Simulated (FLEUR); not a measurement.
## TlCrS2: parallel and opposed starts

Aim: find out whether TlCrS2 carries moments, and which collinear order costs least.

Main program and level: FLEUR MaX-R8.1; PBE; all-electron FLAPW, Dirac cores, scalar-relativistic bands.

## (1) The starting structure

Symmetry: R3m, No. 160, trigonal system. Conventional cell: a = 3.538 Å, b = 3.538 Å, c = 21.920 Å, α = 90.00°, β = 90.00°, γ = 120.00°. Cr has 6 S at 2.39 Å nearest. Nearest to Tl lie 6 S at 3.16 Å and 6 Tl at 3.54 Å. Nearest to S lie 3 Cr at 2.39 Å and 3 Tl at 3.16 Å. S has 3 Cr at 2.39 Å and 3 Tl at 3.16 Å nearest. Farther neighbours and most contacts between anions are not listed.

The settings of this session are cheaper than careful work needs (see the inputs), so it shows what such settings give, not the properties of the crystal.

## (2) Order 1, typed as ferro +

The parallel start comes first: it shows whether parallel moments hold.

inpgen writes inp.xml from crystal.txt; cutoffs, mixing, functional, smearing and local orbitals are then set in the file. The k list default-1 (kpts.xml, not shown) is a Γ-centred 4×4×4 mesh; where the ranks do not divide the number of points, some are split in two of half the weight.

inp.xml reads:

```
<?xml version="1.0" encoding="UTF-8" standalone="no"?>
<fleurInput fleurInputVersion="0.39">
   <comment>
      TlCrS2
   </comment>
   <calculationSetup>
      <cutoffs Kmax="4.31" Gmax="12.9" GmaxXC="12.9" numbands="0"/>
      <scfLoop itmax="90" minDistance="0.00002" maxIterBroyd="15" imix="Anderson" alpha="0.05" precondParam="0.0" spinf="2.0" sdNocoIR="T"/>
      <coreElectrons ctail="T" frcor="F" kcrel="0" coretail_lmax="0"/>
      <xcFunctional name="pbe" relativisticCorrections="F"/>
      <magnetism jspins="2"/>
      <soc l_soc="F" theta="0.0" phi="0.0" spav="F"/>
      <expertModes spex="0" secvar="F"/>
      <geometryOptimization l_f="F" forcealpha="1.0" forcemix="BFGS" epsdisp="0.00001" epsforce="0.00001"/>
      <ldaU l_linMix="F" mixParam="0.05" spinf="1.0"/>
   </calculationSetup>
   <cell>
      <bzIntegration valenceElectrons="39.0" mode="gauss" fermiSmearingEnergy="0.00293995">
         <kPointListSelection listName="default-1"/>
         <xi:include xmlns:xi="http://www.w3.org/2001/XInclude" href="kpts.xml"> </xi:include>
      </bzIntegration>
      <xi:include xmlns:xi="http://www.w3.org/2001/XInclude" href="sym.xml"> </xi:include>
      <bulkLattice scale="1.0">
         <bravaisMatrix>
            <row-1>    3.3429255144173995     1.9300389456364664    13.8075988838069907</row-1>
            <row-2>   -3.3429255144173995     1.9300389456364664    13.8075988838069907</row-2>
            <row-3>    0.0000000000000000    -3.8600778912729328    13.8075988838069907</row-3>
         </bravaisMatrix>
      </bulkLattice>
   </cell>
   <atomSpecies>
      <species name="Chromium (3.000" element="Cr" atomicNumber="24">
         <mtSphere radius="2.67" gridPoints="883" logIncrement="0.014"/>
         <atomicCutoffs lmax="10" lnonsphr="8"/>
         <electronConfig flipSpins="F">
            <coreConfig>(1s1/2) (2s1/2) (2p1/2) (2p3/2)</coreConfig>
            <valenceConfig>(3s1/2) (3p1/2) (3p3/2) (4s1/2) (3d3/2) (3d5/2)</valenceConfig>
            <stateOccupation state="(4s1/2)" spinUp="0.5" spinDown="0.5"/>
            <stateOccupation state="(3d3/2)" spinUp="1.0" spinDown="1.0"/>
            <stateOccupation state="(3d5/2)" spinUp="3.0" spinDown="0.0"/>
         </electronConfig>
         <energyParameters s="4" p="4" d="3" f="4"/>
         <lo type="SCLO" l="0" n="3" eDeriv="0"/>
         <lo type="SCLO" l="1" n="3" eDeriv="0"/>
      </species>
      <species name="Thallium (Tl)" element="Tl" atomicNumber="81">
         <mtSphere radius="2.8" gridPoints="925" logIncrement="0.015"/>
         <atomicCutoffs lmax="10" lnonsphr="8"/>
         <electronConfig flipSpins="F">
            <coreConfig>(1s1/2) (2s1/2) (2p1/2) (2p3/2) (3s1/2) (3p1/2) (3p3/2) (4s1/2) (3d3/2) (3d5/2) (4p1/2) (4p3/2) (5s1/2) (4d3/2) (4d5/2) (4f5/2) (4f7/2) (5p1/2) (5p3/2)</coreConfig>
            <valenceConfig>(6s1/2) (5d3/2) (5d5/2) (6p1/2) (6p3/2)</valenceConfig>
            <stateOccupation state="(6p1/2)" spinUp="0.166667" spinDown="0.166667"/>
            <stateOccupation state="(6p3/2)" spinUp="0.333333" spinDown="0.333333"/>
         </electronConfig>
         <energyParameters s="6" p="6" d="6" f="5"/>
         <lo type="SCLO" l="2" n="5" eDeriv="0"/>
      </species>
      <species name="Sulfur (S)" element="S" atomicNumber="16">
         <mtSphere radius="1.74" gridPoints="575" logIncrement="0.02"/>
         <atomicCutoffs lmax="6" lnonsphr="4"/>
         <electronConfig flipSpins="F">
            <coreConfig>(1s1/2) (2s1/2) (2p1/2) (2p3/2)</coreConfig>
            <valenceConfig>(3s1/2) (3p1/2) (3p3/2)</valenceConfig>
            <stateOccupation state="(3p1/2)" spinUp="0.666667" spinDown="0.666667"/>
            <stateOccupation state="(3p3/2)" spinUp="1.333333" spinDown="1.333333"/>
         </electronConfig>
         <energyParameters s="3" p="3" d="3" f="4"/>
      </species>
   </atomSpecies>
   <atomGroups>
      <atomGroup species="Chromium (3.000">
         <relPos label="                   1">.0000000000 .0000000000 .0000000000</relPos>
         <force calculate="T" relaxXYZ="TTT"/>
      </atomGroup>
      <atomGroup species="Thallium (Tl)">
         <relPos label="                   2">.1667000000 .1667000000 .1667000000</relPos>
         <force calculate="T" relaxXYZ="TTT"/>
      </atomGroup>
      <atomGroup species="Sulfur (S)">
         <relPos label="                   3">.3900000000 .3900000000 .3900000000</relPos>
         <force calculate="T" relaxXYZ="TTT"/>
      </atomGroup>
      <atomGroup species="Sulfur (S)">
         <relPos label="                   4">-.3900000000 -.3900000000 -.3900000000</relPos>
         <force calculate="T" relaxXYZ="TTT"/>
      </atomGroup>
   </atomGroups>
   <output dos="F" band="F" slice="F">
      <bandDOS minEnergy="-.5*Htr" maxEnergy="0.5*Htr" sigma="0.015" storeEVData="T"/>
      <plotting iplot="0" polar="F">
         <plot TwoD="T" vec1="  1.0  0.0  0.0" vec2="  0.0  1.0  0.0" vec3="  0.0  0.0  1.0" zero="  0.0  0.0  0.0" file="plot"/>
      </plotting>
      <moessbauerParams electricFieldGradient="F" isomerShift="F" coreHyperfine="F" valenceHyperfine="F"/>
   </output>
</fleurInput>
```

crystal.txt reads:

```
TlCrS2
&input film=F cartesian=F /
1.76900000000  1.02133262620  7.30666666670
-1.76900000000  1.02133262620  7.30666666670
0.00000000000  -2.04266525240  7.30666666670
1.8897261246
1.0 1.0 1.0

4
24 0.00000000000  0.00000000000  0.00000000000 : 3.000
81 0.16670000000  0.16670000000  0.16670000000
16 0.39000000000  0.39000000000  0.39000000000
16 0.61000000000  0.61000000000  0.61000000000

&kpt div1=4 div2=4 div3=4 gamma=T /
```

Launch:

```
> OMP_NUM_THREADS=1 inpgen -f crystal.txt > inpgen.log  # inp.xml is then edited as shown
> OMP_NUM_THREADS=1 mpirun -n 4 fleur_MPI > fleur.log
```

What it wrote:

```text
Welcome to FLEUR        (www.flapw.de)
      MaX-Release 8.1          (www.max-centre.eu)

 ========== k-point set info ==========
 Selected k-point list: default-1
 k-point list type: mesh
 0 x 0 x 0
 Number of k points: 16

 ------------Calculation Setup---------------------------
 Number of MPI-tasks      :            4
 Number of PE/node        :            4
 Number of OMP-threads    :            1
 k-points in parallel     :            4
 pe's per k-point         :            1
 No of k-point loops      :            4
 Eigenvalue solver        :       lapack
 Number of basis functions:          776
 Approximate size of matrices (H+S) per k-point:         0.018 GB
 --------------------------------------------------------
 Iteration:     1   Distance:      21.30987987 me/bohr^3
 Iteration:     2   Distance:      15.73162167 me/bohr^3
 Iteration:     3   Distance:       9.35534754 me/bohr^3
 Iteration:     4   Distance:       7.05406405 me/bohr^3
 Iteration:     5   Distance:       7.29140390 me/bohr^3
 Iteration:     6   Distance:       4.01372785 me/bohr^3
 Iteration:     7   Distance:       5.53317544 me/bohr^3
 Iteration:     8   Distance:       0.92373980 me/bohr^3
 Iteration:     9   Distance:       1.08242211 me/bohr^3
 Iteration:    10   Distance:       0.53745547 me/bohr^3
 Iteration:    11   Distance:       0.30677291 me/bohr^3
 Iteration:    12   Distance:       0.17977319 me/bohr^3
 Iteration:    13   Distance:       0.06836665 me/bohr^3
 Iteration:    14   Distance:       0.06739876 me/bohr^3
 Iteration:    15   Distance:       0.04308789 me/bohr^3
 Iteration:    16   Distance:       0.03739981 me/bohr^3
 Iteration:    17   Distance:       0.02672214 me/bohr^3
 Iteration:    18   Distance:       0.01821942 me/bohr^3
 Iteration:    19   Distance:       0.00651051 me/bohr^3
 Iteration:    20   Distance:       0.00584218 me/bohr^3
 Iteration:    21   Distance:       0.00352014 me/bohr^3
 Iteration:    22   Distance:       0.00119195 me/bohr^3
 Iteration:    23   Distance:       0.00066926 me/bohr^3
 Iteration:    24   Distance:       0.00040408 me/bohr^3
 Iteration:    25   Distance:       0.00010708 me/bohr^3
 Iteration:    26   Distance:       0.00003851 me/bohr^3
 Iteration:    27   Distance:       0.00004956 me/bohr^3
 Iteration:    28   Distance:       0.00001257 me/bohr^3

 ********************************************************************
 Run finished successfully
 Stop message:
   all done
 ********************************************************************

--- out.xml (last complete iteration) ---
<iteration numberForCurrentRun="   28" overallNumber="   28">
         [... left out ...]
         <FermiEnergy value="0.2838086160" units="Htr"/>
         <valenceDensity>
            <mtCharges spin="1">
               <mtCharge atomType="1" total="8.2921566" s="1.2421817" p="3.3382407" d="3.6356756" f="0.0585744"/>
               <mtCharge atomType="2" total="5.7520232" s="0.6948578" p="0.1531983" d="4.8928872" f="0.0092429"/>
               <mtCharge atomType="3" total="1.4755698" s="0.5504900" p="0.9075305" d="0.0162841" f="0.0010843"/>
               <mtCharge atomType="4" total="1.4794344" s="0.5503929" p="0.9112864" d="0.0164795" f="0.0010960"/>
            </mtCharges>
            <mtCharges spin="2">
               <mtCharge atomType="1" total="5.3406853" s="1.1914091" p="3.2901468" d="0.7818537" f="0.0576997"/>
               <mtCharge atomType="2" total="5.7428364" s="0.6966746" p="0.1427346" d="4.8929121" f="0.0087806"/>
               <mtCharge atomType="3" total="1.5193224" s="0.5522141" p="0.9586311" d="0.0080712" f="0.0003478"/>
               <mtCharge atomType="4" total="1.5164715" s="0.5520902" p="0.9560295" d="0.0079477" f="0.0003474"/>
            </mtCharges>
            <spinDependentCharge spin="1" total="20.9781240" interstitial="3.9789401" mtSpheres="16.9991839"/>
            <spinDependentCharge spin="2" total="18.0218764" interstitial="3.9025608" mtSpheres="14.1193156"/>
            <totalCharge value="39.0000003413"/>
         </valenceDensity>
         [... left out ...]
         <allElectronCharges>
            <spinDependentCharge spin="1" total="69.9781239" interstitial="3.9813733" mtSpheres="65.9967507"/>
            <spinDependentCharge spin="2" total="67.0218764" interstitial="3.9049963" mtSpheres="63.1168801"/>
            <totalCharge value="137.0000003074"/>
         </allElectronCharges>
         <magneticMomentsInMTSpheres units="muBohr">
            <globalMagMoment atomType="1" vec="0.00000   0.00000   2.95147"/>
            <localMagMoment atomType="1" vec="0.00000   0.00000   2.95147"/>
            <globalMagMoment atomType="2" vec="0.00000   0.00000   0.00919"/>
            <localMagMoment atomType="2" vec="0.00000   0.00000   0.00919"/>
            <globalMagMoment atomType="3" vec="0.00000   0.00000  -0.04375"/>
            <localMagMoment atomType="3" vec="0.00000   0.00000  -0.04375"/>
            <globalMagMoment atomType="4" vec="0.00000   0.00000  -0.03704"/>
            <localMagMoment atomType="4" vec="0.00000   0.00000  -0.03704"/>
         </magneticMomentsInMTSpheres>
         <moessbauerParams unitsHFF="kG" unitsIS="e/bohr^3" unitsEFG="Htr/bohr^2">
         </moessbauerParams>
         <totalEnergy value="   -22138.2875966783" units="Htr">
            <sumOfEigenvalues value="   -13575.5048295554">
               <coreElectrons value="-13563.7365263887"/>
               <valenceElectrons value="-11.7683031666"/>
            </sumOfEigenvalues>
            <densityCoulombPotentialIntegral value="-38331.0135832803"/>
            <densityEffectivePotentialIntegral value="-38960.7294179151"/>
            <chargeDenXCDenIntegral value="-482.2128252391"/>
            <FockExchangeEnergyValence value="0.0000000000"/>
            <FockExchangeEnergyCore value="0.0000000000"/>
            <atomTypeDependentContributions atomType="1">
               <electronNucleiInteractionDifferentMTs value="1254.0357529727"/>
               <MadelungTerm value="-4.9691827093"/>
            </atomTypeDependentContributions>
            <atomTypeDependentContributions atomType="2">
               <electronNucleiInteractionDifferentMTs value="25623.4425235091"/>
               <MadelungTerm value="-33.4815982855"/>
            </atomTypeDependentContributions>
            <atomTypeDependentContributions atomType="3">
               <electronNucleiInteractionDifferentMTs value="466.1924968719"/>
               <MadelungTerm value="-13.7346047431"/>
            </atomTypeDependentContributions>
            <atomTypeDependentContributions atomType="4">
               <electronNucleiInteractionDifferentMTs value="466.1989058230"/>
               <MadelungTerm value="-13.7375032442"/>
            </atomTypeDependentContributions>
            <tkbTimesEntropy value="0.0000000000"/>
            <freeEnergy value="-22138.2875966783"/>
            <extrapolationTo0K value="-22138.2875966783"/>
         </totalEnergy>
         <densityConvergence units="me/bohr^3">
            <chargeDensity spin="1" distance="0.0000093321"/>
            <chargeDensity spin="2" distance="0.0000067641"/>
            <overallChargeDensity distance="0.0000125666"/>
            <spinDensity distance="0.0000103810"/>
         </densityConvergence>
      </iteration>
```

It took 2.7 min on 4 MPI ranks of Intel Xeon Platinum 8375C at 2.90GHz (Ice Lake), shared host; peak memory 0.53 GiB.

Spin moment in the muffin-tin sphere by atom:

| atom | spin moment in the muffin-tin sphere (μB) |
| --- | --- |
| Cr1 | 2.95 |
| Tl2 | 0.01 |
| S3 | -0.04 |
| S4 | -0.04 |

Numbers from this step:

- free energy: -602413.4946 eV
- program's band gap on this mesh (in a metal only a level spacing): 0 eV
- magnetization: 2.956 μB
- final state: ferromagnetic

After 28 cycles the largest moment stands at 2.95 μB.

## (3) Run 2 (antiferro q=(0,0,1/2) +-)

Another pattern of signs weighs the neighbour shells otherwise.

The cell is doubled to 8 atoms to hold this order. The mesh is halved along the doubled vector, so that both cells sample the same points. The k list default-1 (kpts.xml, not shown) is a Γ-centred 4×4×2 mesh.

inp.xml, as its differences from that of step 2:

```diff
@@ -17,3 +17,3 @@
    <cell>
-      <bzIntegration valenceElectrons="39.0" mode="gauss" fermiSmearingEnergy="0.00293995">
+      <bzIntegration valenceElectrons="78.0" mode="gauss" fermiSmearingEnergy="0.00293995">
          <kPointListSelection listName="default-1"/>
@@ -26,3 +26,3 @@
             <row-2>   -3.3429255144173995     1.9300389456364664    13.8075988838069907</row-2>
-            <row-3>    0.0000000000000000    -3.8600778912729328    13.8075988838069907</row-3>
+            <row-3>    0.0000000000000000    -7.7201557825458655    27.6151977676139815</row-3>
          </bravaisMatrix>
@@ -40,2 +40,16 @@
             <stateOccupation state="(3d5/2)" spinUp="3.0" spinDown="0.0"/>
+         </electronConfig>
+         <energyParameters s="4" p="4" d="3" f="4"/>
+         <lo type="SCLO" l="0" n="3" eDeriv="0"/>
+         <lo type="SCLO" l="1" n="3" eDeriv="0"/>
+      </species>
+      <species name="Chromium (-3.000" element="Cr" atomicNumber="24">
+         <mtSphere radius="2.67" gridPoints="883" logIncrement="0.014"/>
+         <atomicCutoffs lmax="10" lnonsphr="8"/>
+         <electronConfig flipSpins="F">
+            <coreConfig>(1s1/2) (2s1/2) (2p1/2) (2p3/2)</coreConfig>
+            <valenceConfig>(3s1/2) (3p1/2) (3p3/2) (4s1/2) (3d3/2) (3d5/2)</valenceConfig>
+            <stateOccupation state="(4s1/2)" spinUp="0.5" spinDown="0.5"/>
+            <stateOccupation state="(3d3/2)" spinUp="1.0" spinDown="1.0"/>
+            <stateOccupation state="(3d5/2)" spinUp="0.0" spinDown="3.0"/>
          </electronConfig>
@@ -74,4 +88,12 @@
       </atomGroup>
+      <atomGroup species="Chromium (-3.000">
+         <relPos label="                   2">.0000000000 .0000000000 1.000/2.000</relPos>
+         <force calculate="T" relaxXYZ="TTT"/>
+      </atomGroup>
       <atomGroup species="Thallium (Tl)">
-         <relPos label="                   2">.1667000000 .1667000000 .1667000000</relPos>
+         <relPos label="                   3">.1667000000 .1667000000 .0833500000</relPos>
+         <force calculate="T" relaxXYZ="TTT"/>
+      </atomGroup>
+      <atomGroup species="Thallium (Tl)">
+         <relPos label="                   4">.1667000000 .1667000000 -.4166500000</relPos>
          <force calculate="T" relaxXYZ="TTT"/>
@@ -79,3 +101,3 @@
       <atomGroup species="Sulfur (S)">
-         <relPos label="                   3">.3900000000 .3900000000 .3900000000</relPos>
+         <relPos label="                   5">.3900000000 .3900000000 .1950000000</relPos>
          <force calculate="T" relaxXYZ="TTT"/>
@@ -83,3 +105,11 @@
       <atomGroup species="Sulfur (S)">
-         <relPos label="                   4">-.3900000000 -.3900000000 -.3900000000</relPos>
+         <relPos label="                   6">.3900000000 .3900000000 -.3050000000</relPos>
+         <force calculate="T" relaxXYZ="TTT"/>
+      </atomGroup>
+      <atomGroup species="Sulfur (S)">
+         <relPos label="                   7">-.3900000000 -.3900000000 .3050000000</relPos>
+         <force calculate="T" relaxXYZ="TTT"/>
+      </atomGroup>
+      <atomGroup species="Sulfur (S)">
+         <relPos label="                   8">-.3900000000 -.3900000000 -.1950000000</relPos>
          <force calculate="T" relaxXYZ="TTT"/>
```

crystal.txt reads:

```
TlCrS2
&input film=F cartesian=F /
1.76900000000  1.02133262620  7.30666666670
-1.76900000000  1.02133262620  7.30666666670
0.00000000000  -4.08533050480  14.61333333340
1.8897261246
1.0 1.0 1.0

8
24 0.00000000000  0.00000000000  0.00000000000 : 3.000
24 0.00000000000  0.00000000000  0.50000000000 : -3.000
81 0.16670000000  0.16670000000  0.08335000000
81 0.16670000000  0.16670000000  0.58335000000
16 0.39000000000  0.39000000000  0.19500000000
16 0.39000000000  0.39000000000  0.69500000000
16 0.61000000000  0.61000000000  0.30500000000
16 0.61000000000  0.61000000000  0.80500000000

&kpt div1=4 div2=4 div3=2 gamma=T /
```

What it wrote:

```text
[banner, memory and clock lines left out]
Welcome to FLEUR        (www.flapw.de)
      MaX-Release 8.1          (www.max-centre.eu)

 ========== k-point set info ==========
 Selected k-point list: default-1
 k-point list type: mesh
 0 x 0 x 0
 Number of k points: 16

 [... set-up left out ...]
 Iteration:     1   Distance:      21.67477744 me/bohr^3
 Iteration:     2   Distance:      16.21723899 me/bohr^3
 Iteration:     3   Distance:       8.92561299 me/bohr^3
 Iteration:     4   Distance:       7.10729954 me/bohr^3
 Iteration:     5   Distance:       7.19380560 me/bohr^3
 Iteration:     6   Distance:       4.88666476 me/bohr^3
 Iteration:     7   Distance:       7.39470133 me/bohr^3
 Iteration:     8   Distance:       1.23939435 me/bohr^3
 Iteration:     9   Distance:       1.90168345 me/bohr^3
 Iteration:    10   Distance:       1.54303159 me/bohr^3
 Iteration:    11   Distance:       0.82174204 me/bohr^3
 Iteration:    12   Distance:       0.64523407 me/bohr^3
 Iteration:    13   Distance:       0.51216657 me/bohr^3
 Iteration:    14   Distance:       0.33855208 me/bohr^3

--- out.xml (last complete iteration) ---
<iteration numberForCurrentRun="   14" overallNumber="   14">
         [... left out ...]
         <FermiEnergy value="0.2866254801" units="Htr"/>
         [... left out ...]
         <magneticMomentsInMTSpheres units="muBohr">
            <globalMagMoment atomType="1" vec="0.00000   0.00000   2.79453"/>
            <globalMagMoment atomType="2" vec="0.00000   0.00000  -2.79453"/>
            <globalMagMoment atomType="3" vec="0.00000   0.00000   0.01068"/>
            <globalMagMoment atomType="4" vec="0.00000   0.00000  -0.01068"/>
            <globalMagMoment atomType="5" vec="0.00000   0.00000  -0.00866"/>
            <globalMagMoment atomType="6" vec="0.00000   0.00000   0.00866"/>
            <globalMagMoment atomType="7" vec="0.00000   0.00000   0.00988"/>
            <globalMagMoment atomType="8" vec="0.00000   0.00000  -0.00988"/>
         </magneticMomentsInMTSpheres>
         [... left out ...]
         <totalEnergy value="   -44276.5737288850" units="Htr">
            <sumOfEigenvalues value="   -27150.9530547663">
               <coreElectrons value="-27127.3458751992"/>
               <valenceElectrons value="-23.6071795671"/>
            </sumOfEigenvalues>
            <densityCoulombPotentialIntegral value="-76661.9706627553"/>
            <densityEffectivePotentialIntegral value="-77921.3773281757"/>
            <chargeDenXCDenIntegral value="-964.4075632682"/>
            <FockExchangeEnergyValence value="0.0000000000"/>
            <FockExchangeEnergyCore value="0.0000000000"/>
         [... left out ...]
            <atomTypeDependentContributions atomType="4">
               <electronNucleiInteractionDifferentMTs value="25623.4739864263"/>
[... rest left out ...]
```

It took 9.8 min on 4 MPI ranks; peak memory 1.3 GiB.

The run was cut off at its time limit.

After 14 cycles the density distance stands at 0.34 me/bohr³, still falling.

(Part 1 of 3 ends here.)

[Logs and program files are shortened in this print: banners, set-up blocks, solver, clock and traceback lines can be left out without a mark of their own.]

[Logs are printed without paths, hosts, clocks, repeated set-up lines and the standing remarks that a program may print on its own settings, such as how far it seeks lower states.]

[Hosts, paths, dates, database ids (printed as entryN), source tags and the programs' standing remarks are cut or masked in the printed files.]

[Where a cell is said to come from a database of computed structures, the database is the Materials Project.]
